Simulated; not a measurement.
## CuNi: which magnetic order is lowest

Wanted: the moments of CuNi and the energy of each order that was tried.

Calculated with an electronic-structure code; LDA; plane-wave spin-polarised DFT, collinear, default PAW files, self-consistent single point.

### Step 1. Set-up

The structure is orthorhombic, space group Cmmm (No. 65). The conventional cell has a = 2.574 Å, b = 4.122 Å, c = 4.133 Å, α = 90.00°, β = 90.00°, γ = 90.00°. Nearest to Cu lie 6 Cu at 2.43 to 2.57 Å and 4 Ni at 2.43 Å. Nearest to Ni lie 6 Ni at 2.43 to 2.57 Å and 4 Cu at 2.43 Å. Farther neighbours are not listed.

Coordinates:

```cif
data_structure
_symmetry_space_group_name_H-M 'P 1'
_symmetry_Int_Tables_number 1
_cell_length_a 2.4301
_cell_length_b 2.4301
_cell_length_c 4.1331
_cell_angle_alpha 90.000
_cell_angle_beta 90.000
_cell_angle_gamma 116.034
_cell_volume 21.93
loop_
_atom_site_label
_atom_site_type_symbol
_atom_site_fract_x
_atom_site_fract_y
_atom_site_fract_z
_atom_site_occupancy
Cu1 Cu 0.50000 0.50000 0.50000 1
Ni2 Ni 0.00000 0.00000 0.00000 1
```

### Step 2. Start 1: ferro +

The first start has every moment pointing the same way.

input.yaml reads:

```yaml
crystal:
  lattice:
    - [1.287150885, -2.061245655, 0.0]
    - [1.287150885, 2.061245655, 0.0]
    - [0.0, 0.0, 4.13314932]
  atoms:
    - { symbol: Cu, position: [0.5, 0.5, 0.5] }
    - { symbol: Ni, position: [0.0, 0.0, 0.0], spin: 1.0 }
magnetization:
  spin_polarized: true
kpoints:
  mp_grid: { grid: [20, 20, 12] }
hamiltonian:
  xc: lda
scf:
  occupations: { method: fermi_dirac, width: 0.15 }
  lower_state_search: "off"
checkpoint:
  write: ground.run
  compress: false
  write_wavefunctions: false
  write_every: 100000
```

Started as:

```bash
dft run input.yaml --threads 2 --pin off --max-ram 5120MiB --backend cpu --events-out ev --progress --plain --runs-dir out
```

Numbers of over 12 decimals in the logs are rounded to 6 here.

Output:

```text
Engine: dft, aarch64-unknown-linux-gnu
Pseudopotentials: kind: paw
Pseudopotential: Cu, paw, valence charge 19, recommended cutoff 420 eV (normal), Cu.paw
Pseudopotential: Ni, paw, valence charge 18, recommended cutoff 420 eV (normal), Ni.paw
Functional definition: SPW92
  exchange = slater_x
  correlation = pw_c
Crystal: 2 atoms, lattice volume = 21.932 Å³
Basis set: ecut = 420 eV, 419 PW (Γ)
Bands: 23, of which v1, the nominal top of the filled ones, is band 19 counted from 1 (18 counted from 0)
Symmetry: 8 space group operations
Space group: Cmmm (ITA 65), of the structure as read, at distance tolerance 2.8e-5 Å
Magnetic group: BNS 65.481 (UNI 579), of the structure as read, at distance tolerance 2.8e-5 Å
k-points: 777 of 4800
Non-local potential: Cu, projectors of the file, l = 0: 3, l = 1: 2, l = 2: 3, l = 3: 1
Non-local potential: Ni, projectors of the file, l = 0: 3, l = 1: 2, l = 2: 3, l = 3: 1
PAW form: soft (Blöchl's): semilocal exchange-correlation on the pseudo side does not see the compensation charge
PAW frozen core: Cu, regenerated for the run's functional, and the local potential with it (the file was generated under x = pbe(κ = 0.804, μ = 0.219515), c = pbe(β = 0.066725))
PAW frozen core: Ni, regenerated for the run's functional, and the local potential with it (the file was generated under x = pbe(κ = 0.804, μ = 0.219515), c = pbe(β = 0.066725))
PAW one-centre angular grid: Cu, 590 points (default); XC on 64 Gauss nodes
PAW one-centre angular grid: Ni, 590 points (default); XC on 64 Gauss nodes
Initial density: superposition of atomic densities (chi_scale 0.1, normalization cell)
Starting moments: Σ|m| = 1 μB on 1 of 2 sites
Initial wavefunctions: pseudopotential atomic-orbital guess
Functional: x = slater, c = lda
SCF iter   1: F=—  HF=-12334.741460 eV  |F-HF|=—  |Δ(HF+E_count)|=         —  Δρ=3.60e-1 (↑2.83e-1 ↓3.60e-1)  dr2=7.57e1  dr2_m=1.56e0  M=0.065 μB ∫|m|=0.107 μB  β_m=0.30  ethr=3.10e-3  ⟨swp⟩=4.9  Hψ=130415  notcnv=0
preconditioner: auto → none  [metal: Δε(μ)=0.001 eV  Ē_g=10.577 eV  σ=0.150 eV  W_gap=0.00  n_scr=6 (ndim 8)  ℏωp=36.3 eV  f_vac=0.000  D(μ)=2.26/eV (n_scr^D=34)  sad-step TF]
SCF iter   2: F=—  HF=-12332.546704 eV  |F-HF|=—  |Δ(HF+E_count)|=    2.19e0  Δρ=1.86e-1 (↑1.86e-1 ↓1.74e-1)  dr2=1.53e1  dr2_m=2.33e-2  M=0.526 μB ∫|m|=0.583 μB  β_m=0.30  ethr=3.10e-3  ⟨swp⟩=3.7  Hψ=108665  notcnv=0
SCF iter   3: F=—  HF=-12329.238384 eV  |F-HF|=—  |Δ(HF+E_count)|=    3.31e0  Δρ=5.99e-2 (↑2.32e-2 ↓5.99e-2)  dr2=8.03e-1  dr2_m=1.47e-1  M=0.331 μB ∫|m|=0.386 μB  β_m=0.30  ethr=3.10e-3  ⟨swp⟩=3.1  Hψ=87653  notcnv=0
SCF iter   4: F=—  HF=-12329.012527 eV  |F-HF|=—  |Δ(HF+E_count)|=   2.26e-1  Δρ=2.92e-2 (↑2.92e-2 ↓1.26e-2)  dr2=8.72e-2  dr2_m=4.97e-2  M=0.367 μB ∫|m|=0.420 μB  β_m=0.30  ethr=2.17e-3  ⟨swp⟩=2.2  Hψ=68532  notcnv=0  defer=30
SCF iter   5: F=—  HF=-12328.982827 eV  |F-HF|=—  |Δ(HF+E_count)|=   2.97e-2  Δρ=2.17e-2 (↑1.27e-2 ↓2.17e-2)  dr2=6.68e-2  dr2_m=4.82e-2  M=0.327 μB ∫|m|=0.380 μB  β_m=0.30  ethr=2.36e-4  ⟨swp⟩=2.4  Hψ=68349  notcnv=0  defer=30
SCF iter   6: F=—  HF=-12329.005381 eV  |F-HF|=—  |Δ(HF+E_count)|=   2.26e-2  Δρ=2.10e-2 (↑2.10e-2 ↓1.11e-2)  dr2=1.15e-1  dr2_m=2.33e-2  M=0.327 μB ∫|m|=0.380 μB  β_m=0.30  ethr=1.81e-4  ⟨swp⟩=2.0  Hψ=59598  notcnv=0  defer=30
SCF iter   7: F=—  HF=-12329.006486 eV  |F-HF|=—  |Δ(HF+E_count)|=   1.10e-3  Δρ=1.46e-2 (↑1.46e-2 ↓1.01e-2)  dr2=3.01e-2  dr2_m=2.23e-2  M=0.301 μB ∫|m|=0.353 μB  β_m=0.30  ethr=1.81e-4  ⟨swp⟩=1.0  Hψ=47370  notcnv=0  defer=16
SCF iter   8: F=—  HF=-12329.009272 eV  |F-HF|=—  |Δ(HF+E_count)|=   2.79e-3  Δρ=1.18e-2 (↑1.18e-2 ↓8.92e-3)  dr2=8.05e-3  dr2_m=1.95e-2  M=0.281 μB ∫|m|=0.332 μB  β_m=0.30  ethr=8.14e-5  ⟨swp⟩=1.0  Hψ=35726  notcnv=0  defer=16
Mixer restart at iter 8: flushing history
spin-set hold released at iteration 8 (site moments contracting): the magnetisation degrees of freedom join the quasi-Newton model from the next iteration; the mixer history was flushed
SCF iter   9: F=—  HF=-12329.013025 eV  |F-HF|=—  |Δ(HF+E_count)|=   3.75e-3  Δρ=1.59e-2 (↑5.69e-3 ↓1.59e-2)  dr2=3.23e-2  dr2_m=2.05e-2  M=0.256 μB ∫|m|=0.304 μB  β_m=0.38  ethr=2.17e-5  ⟨swp⟩=2.0  Hψ=49486  notcnv=0  defer=16
[...]
SCF iter  15: F=—  HF=-12329.017725 eV  |F-HF|=—  |Δ(HF+E_count)|=   6.95e-4  Δρ=1.21e-3 (↑1.21e-3 ↓5.85e-4)  dr2=1.01e-4  dr2_m=1.32e-4  M=0.029 μB ∫|m|=0.035 μB  β_m=0.84  ethr=9.70e-7  ⟨swp⟩=2.0  Hψ=57444  notcnv=0  defer=13
SCF iter  16: F=—  HF=-12329.017779 eV  |F-HF|=—  |Δ(HF+E_count)|=   5.38e-5  Δρ=3.75e-4 (↑3.75e-4 ↓3.55e-4)  dr2=4.54e-5  dr2_m=9.37e-6  M=0.008 μB ∫|m|=0.009 μB  β_m=0.81  ethr=2.74e-7  ⟨swp⟩=2.0  Hψ=54987  notcnv=0  defer=13
SCF iter  17: F=—  HF=-12329.017792 eV  |F-HF|=—  |Δ(HF+E_count)|=   1.36e-5  Δρ=9.21e-5 (↑5.04e-5 ↓9.21e-5)  dr2=2.45e-6  dr2_m=4.83e-7  M=-0.001 μB ∫|m|=0.001 μB  β_m=0.79  ethr=1.23e-7  ⟨swp⟩=2.1  Hψ=47758  notcnv=0  defer=13
SCF iter  18: F=—  HF=-12329.017792 eV  |F-HF|=—  |Δ(HF+E_count)|=   1.95e-7  Δρ=3.66e-5 (↑3.66e-5 ↓1.45e-5)  dr2=5.43e-7  dr2_m=7.41e-8  M=-0.001 μB ∫|m|=0.001 μB  β_m=0.73  ethr=6.62e-9  ⟨swp⟩=2.1  Hψ=52088  notcnv=0  defer=13
SCF iter  19: F=—  HF=-12329.017792 eV  |F-HF|=—  |Δ(HF+E_count)|=   3.01e-8  Δρ=1.76e-5 (↑1.55e-5 ↓1.76e-5)  dr2=1.27e-7  dr2_m=9.54e-9  M=-0.000 μB ∫|m|=0.000 μB  β_m=0.61  ethr=1.47e-9  ⟨swp⟩=1.2  Hψ=36313  notcnv=0  defer=13
iter 20 did not close the SCF: its close was put off for a magnetic moment that had not settled (scf_convergence_deferred on its scf_iter line)
SCF iter  20: F=-12329.017792 eV  HF=-12329.017792 eV  |F-HF|=1.46e-8  |Δ(HF+E_count)|=   1.07e-8  Δρ=7.13e-6 (↑7.13e-6 ↓3.58e-6)  dr2=1.54e-8  dr2_m=1.10e-9  M=-0.000 μB ∫|m|=0.000 μB  β_m=0.58  ethr=2.70e-10  ⟨swp⟩=2.3  Hψ=73192  notcnv=0
iter 21 did not close the SCF: its close was put off for a magnetic moment that had not settled (scf_convergence_deferred on its scf_iter line)
SCF iter  21: F=-12329.017792 eV  HF=-12329.017792 eV  |F-HF|=1.56e-10  |Δ(HF+E_count)|=   1.30e-9  Δρ=1.07e-6 (↑8.89e-7 ↓1.07e-6)  dr2=1.50e-10  dr2_m=1.08e-10  M=-0.000 μB ∫|m|=0.000 μB  β_m=0.62  ethr=4.15e-11  ⟨swp⟩=1.3  Hψ=84036  notcnv=0
SCF iter  22: F=-12329.017792 eV  HF=-12329.017792 eV  |F-HF|=1.95e-10  |Δ(HF+E_count)|=  1.27e-11  Δρ=7.51e-7 (↑7.51e-7 ↓4.25e-7)  dr2=2.03e-10  dr2_m=2.16e-11  M=-0.000 μB ∫|m|=0.000 μB  ethr=1.00e-12  ⟨swp⟩=1.8  Hψ=88553  notcnv=0
WARN: the starting moments were not kept: the SCF closed with an absolute magnetisation of 2.3e-6 μB, where they sum to 1 μB in size (1 site). That is at most 0.1 of that sum. Measured as dr2_m measures the in/out step, that magnetisation stands 5.4e-12 eV from none, at or under the dr2_threshold of 1.0e-7 eV: it is no larger than a step whose dr2_m would equal this threshold. The system may hold no moment; this SCF  [...]
SCF 1 converged in 22 iterations: F = -12329.017792 eV  dr2 = 2.03e-10
  greatest PAW one-centre occupation: 1.002 electrons in one spin orbital (limit 2), on the Ni atom at site 1 (counted from 0), in its partial waves of l = 1
SCF converged after 22 iterations
Magnetization: -0.0000 μB (18.5000 up, 18.5000 down)
Absolute magnetization: 0.0000 μB (∫|ρ↑−ρ↓|, with the PAW one-centre terms)
Spin contamination: 0.0000 ħ² per cell (⟨S²⟩ above its minimum at these occupations)
Per-site moments (μB) at R_I (Å): [(-4.492463184540866e-7, 1.002425), (-1.0475840232956326e-6, 1.002425)]
Free energy (F): -12329.017792 eV
Harris-Foulkes:  -12329.017792 eV  (|F-HF|=1.95e-10)
Internal energy: -12328.875628 eV  (E = F + TS)
E sigma→0 (E₀):  -12328.946710 eV
Entropy (-TS):   -0.142164 eV (-71.082 meV/atom)
Fermi energy:    17.554508 eV
--- Per-component energies (eV) ---
  E_band       = -625.766554
  E_kinetic    = 584.980165
  E_local      = -7382.518048  (includes V_loc(G=0)·N_el)
  E_nonlocal   = 1033.319816
  E_hartree    = 3171.010747
  E_xc         = -174.215827
  E_vxc        = -225.750721  (∫ρ·V_xc dr)
  E_paw        = -3156.481087  (= ΣΔE_a)
  E_vpaw       = -977.819967  (= ΣTr[D̂ρ^β])
  E_aug_tail   = 0.000752  (compensation charges beyond the density's cutoff)
  E_ewald      = -6405.855926
  E_core_change = 0.883781  (= ΣΔE_core)
  E_smearing   = -0.142164  (= −TS)
  E_closure    = -0.000000  (closes the sum)
  Σ components = -12329.017792   (vs F -12329.017792, Δ=0.00e0)
```

The job ended after 45 s (2 threads of Arm Neoverse V1, shared host; peak memory 0.77 GiB).

The site moment vanishes on all atoms.

The run ends non-magnetic by the rule used here (no moment over 0.15 μB; the largest is 0.000).

### Step 3. Run 2 (antiferro q=(0,1/2,1/2) +−)

Wavevectors q are in fractions of the reciprocal vectors of the first cell as typed.

Opposed moments come next.

This order needs a doubled cell of 4 atoms.

input.yaml, the sections that differ from step 2:

```yaml
crystal:
  lattice:
    - [1.287150885, -2.061245655, 0.0]
    - [2.57430177, 4.12249131, 0.0]
    - [1.287150885, 2.061245655, 4.13314932]
  atoms:
    - { symbol: Cu, position: [0.5, 0.0, 0.5] }
    - { symbol: Cu, position: [0.5, 0.5, 0.5] }
    - { symbol: Ni, position: [0.0, 0.0, 0.0], spin: 1.0 }
    - { symbol: Ni, position: [0.0, 0.5, 0.0], spin: -1.0 }
kpoints:
  mp_grid: { grid: [20, 11, 11] }
# magnetization, hamiltonian, scf, checkpoint: as in step 2
```

Output:

```text
[...]
Crystal: 4 atoms, lattice volume = 43.863 Å³
Basis set: ecut = 420 eV, 839 PW (Γ)
Bands: 46, of which v1, the nominal top of the filled ones, is band 37 counted from 1 (36 counted from 0)
Symmetry: 4 space group operations
[...]
k-points: 666 of 2420
[...]
Starting moments: Σ|m| = 2 μB on 2 of 4 sites
Starting magnetic order: antiferromagnet; a translation exchanges its spin sublattices: spin-degenerate at every k-point
[...]
SCF iter   1: F=—  HF=-24669.499216 eV  |F-HF|=—  |Δ(HF+E_count)|=         —  Δρ=3.23e-1 (↑3.23e-1 ↓3.23e-1)  dr2=1.51e2  dr2_m=3.01e0  M=0.000 μB ∫|m|=0.225 μB  β_m=0.30  ethr=3.10e-3  ⟨swp⟩=5.1  Hψ=95357  notcnv=0  defer=580
[...]
spin=Collinear: Kerker preconditioning applied to the charge; magnetization (m = ρ↑ − ρ↓) channel mixes plain (no charge-response kernel on spin).
SCF iter   2: F=—  HF=-24665.063825 eV  |F-HF|=—  |Δ(HF+E_count)|=    4.44e0  Δρ=1.81e-1 (↑1.81e-1 ↓1.81e-1)  dr2=3.08e1  dr2_m=1.70e-1  M=0.000 μB ∫|m|=0.978 μB  β_m=0.30  ethr=3.10e-3  ⟨swp⟩=4.0  Hψ=87626  notcnv=0  defer=984
[...]
SCF iter  18: F=-24658.035569 eV  HF=-24658.035569 eV  |F-HF|=9.64e-9  |Δ(HF+E_count)|=   3.11e-8  Δρ=1.93e-6 (↑1.93e-6 ↓1.93e-6)  dr2=4.55e-9  dr2_m=6.38e-11  M=0.000 μB ∫|m|=0.000 μB  ethr=1.35e-10  ⟨swp⟩=3.0  Hψ=69001  notcnv=0
[...]
SCF 1 converged in 18 iterations: F = -24658.035569 eV  dr2 = 4.55e-9
[...]
SCF converged after 18 iterations
Magnetization: 0.0000 μB (37.0000 up, 37.0000 down)
Absolute magnetization: 0.0000 μB (∫|ρ↑−ρ↓|, with the PAW one-centre terms)
[...]
Per-site moments (μB) at R_I (Å): [(-2.856362030041426e-17, 1.002425), (2.856362030041426e-17, 1.002425), (-3.2449854746332527e-6, 1.002425), (3.2449854746332527e-6, 1.002425)]
Free energy (F): -24658.035569 eV
[...]
Internal energy: -24657.751281 eV  (E = F + TS)
E sigma→0 (E₀):  -24657.893425 eV
Entropy (-TS):   -0.284288 eV (-71.072 meV/atom)
Fermi energy:    17.554570 eV
[...]
```

Elapsed: 59 s, on 2 threads; peak memory 1.5 GiB.

The site moment vanishes on all atoms.

The run ends non-magnetic by the rule used here (no moment over 0.15 μB; the largest is 0.000).

### Step 4. Results

```json
{
 "lowest state found": "non-magnetic",
 "starts that kept a moment": "0 of 2"
}
```

**Reading.** None of the 2 starts keeps a moment, so these runs find no magnetism at this level; orders in larger cells may still exist. The runs' energies spread over 0.0036 meV an atom.

What this leaves open: The k meshes of the cells are not all equivalent, which blurs small differences. Only free energies at a smearing of 0.15 eV are compared; with states at the Fermi level the differences shift at zero width. Only 1 distinct end states were reached, which is no proof of the ground state: further patterns and wavevectors are not in the ranking. The cell is a computed entry of a database, at its computed volume; whether it is the phase that this substance takes at low temperature was not checked, so the results belong to this structure alone. The program's own search for lower states was off in the run that this rests on.

[Logs and program files are shortened in this print: banners, set-up blocks, solver, clock and traceback lines can be left out without a mark of their own.]

[Logs are printed without paths, hosts, clocks, repeated set-up lines and the standing remarks that a program may print on its own settings, such as how far it seeks lower states.]

[Hosts, paths, dates, database ids (printed as entryN), source tags and the programs' standing remarks are cut or masked in the printed files.]

[Where a cell is said to come from a database of computed structures, the database is the Materials Project.]
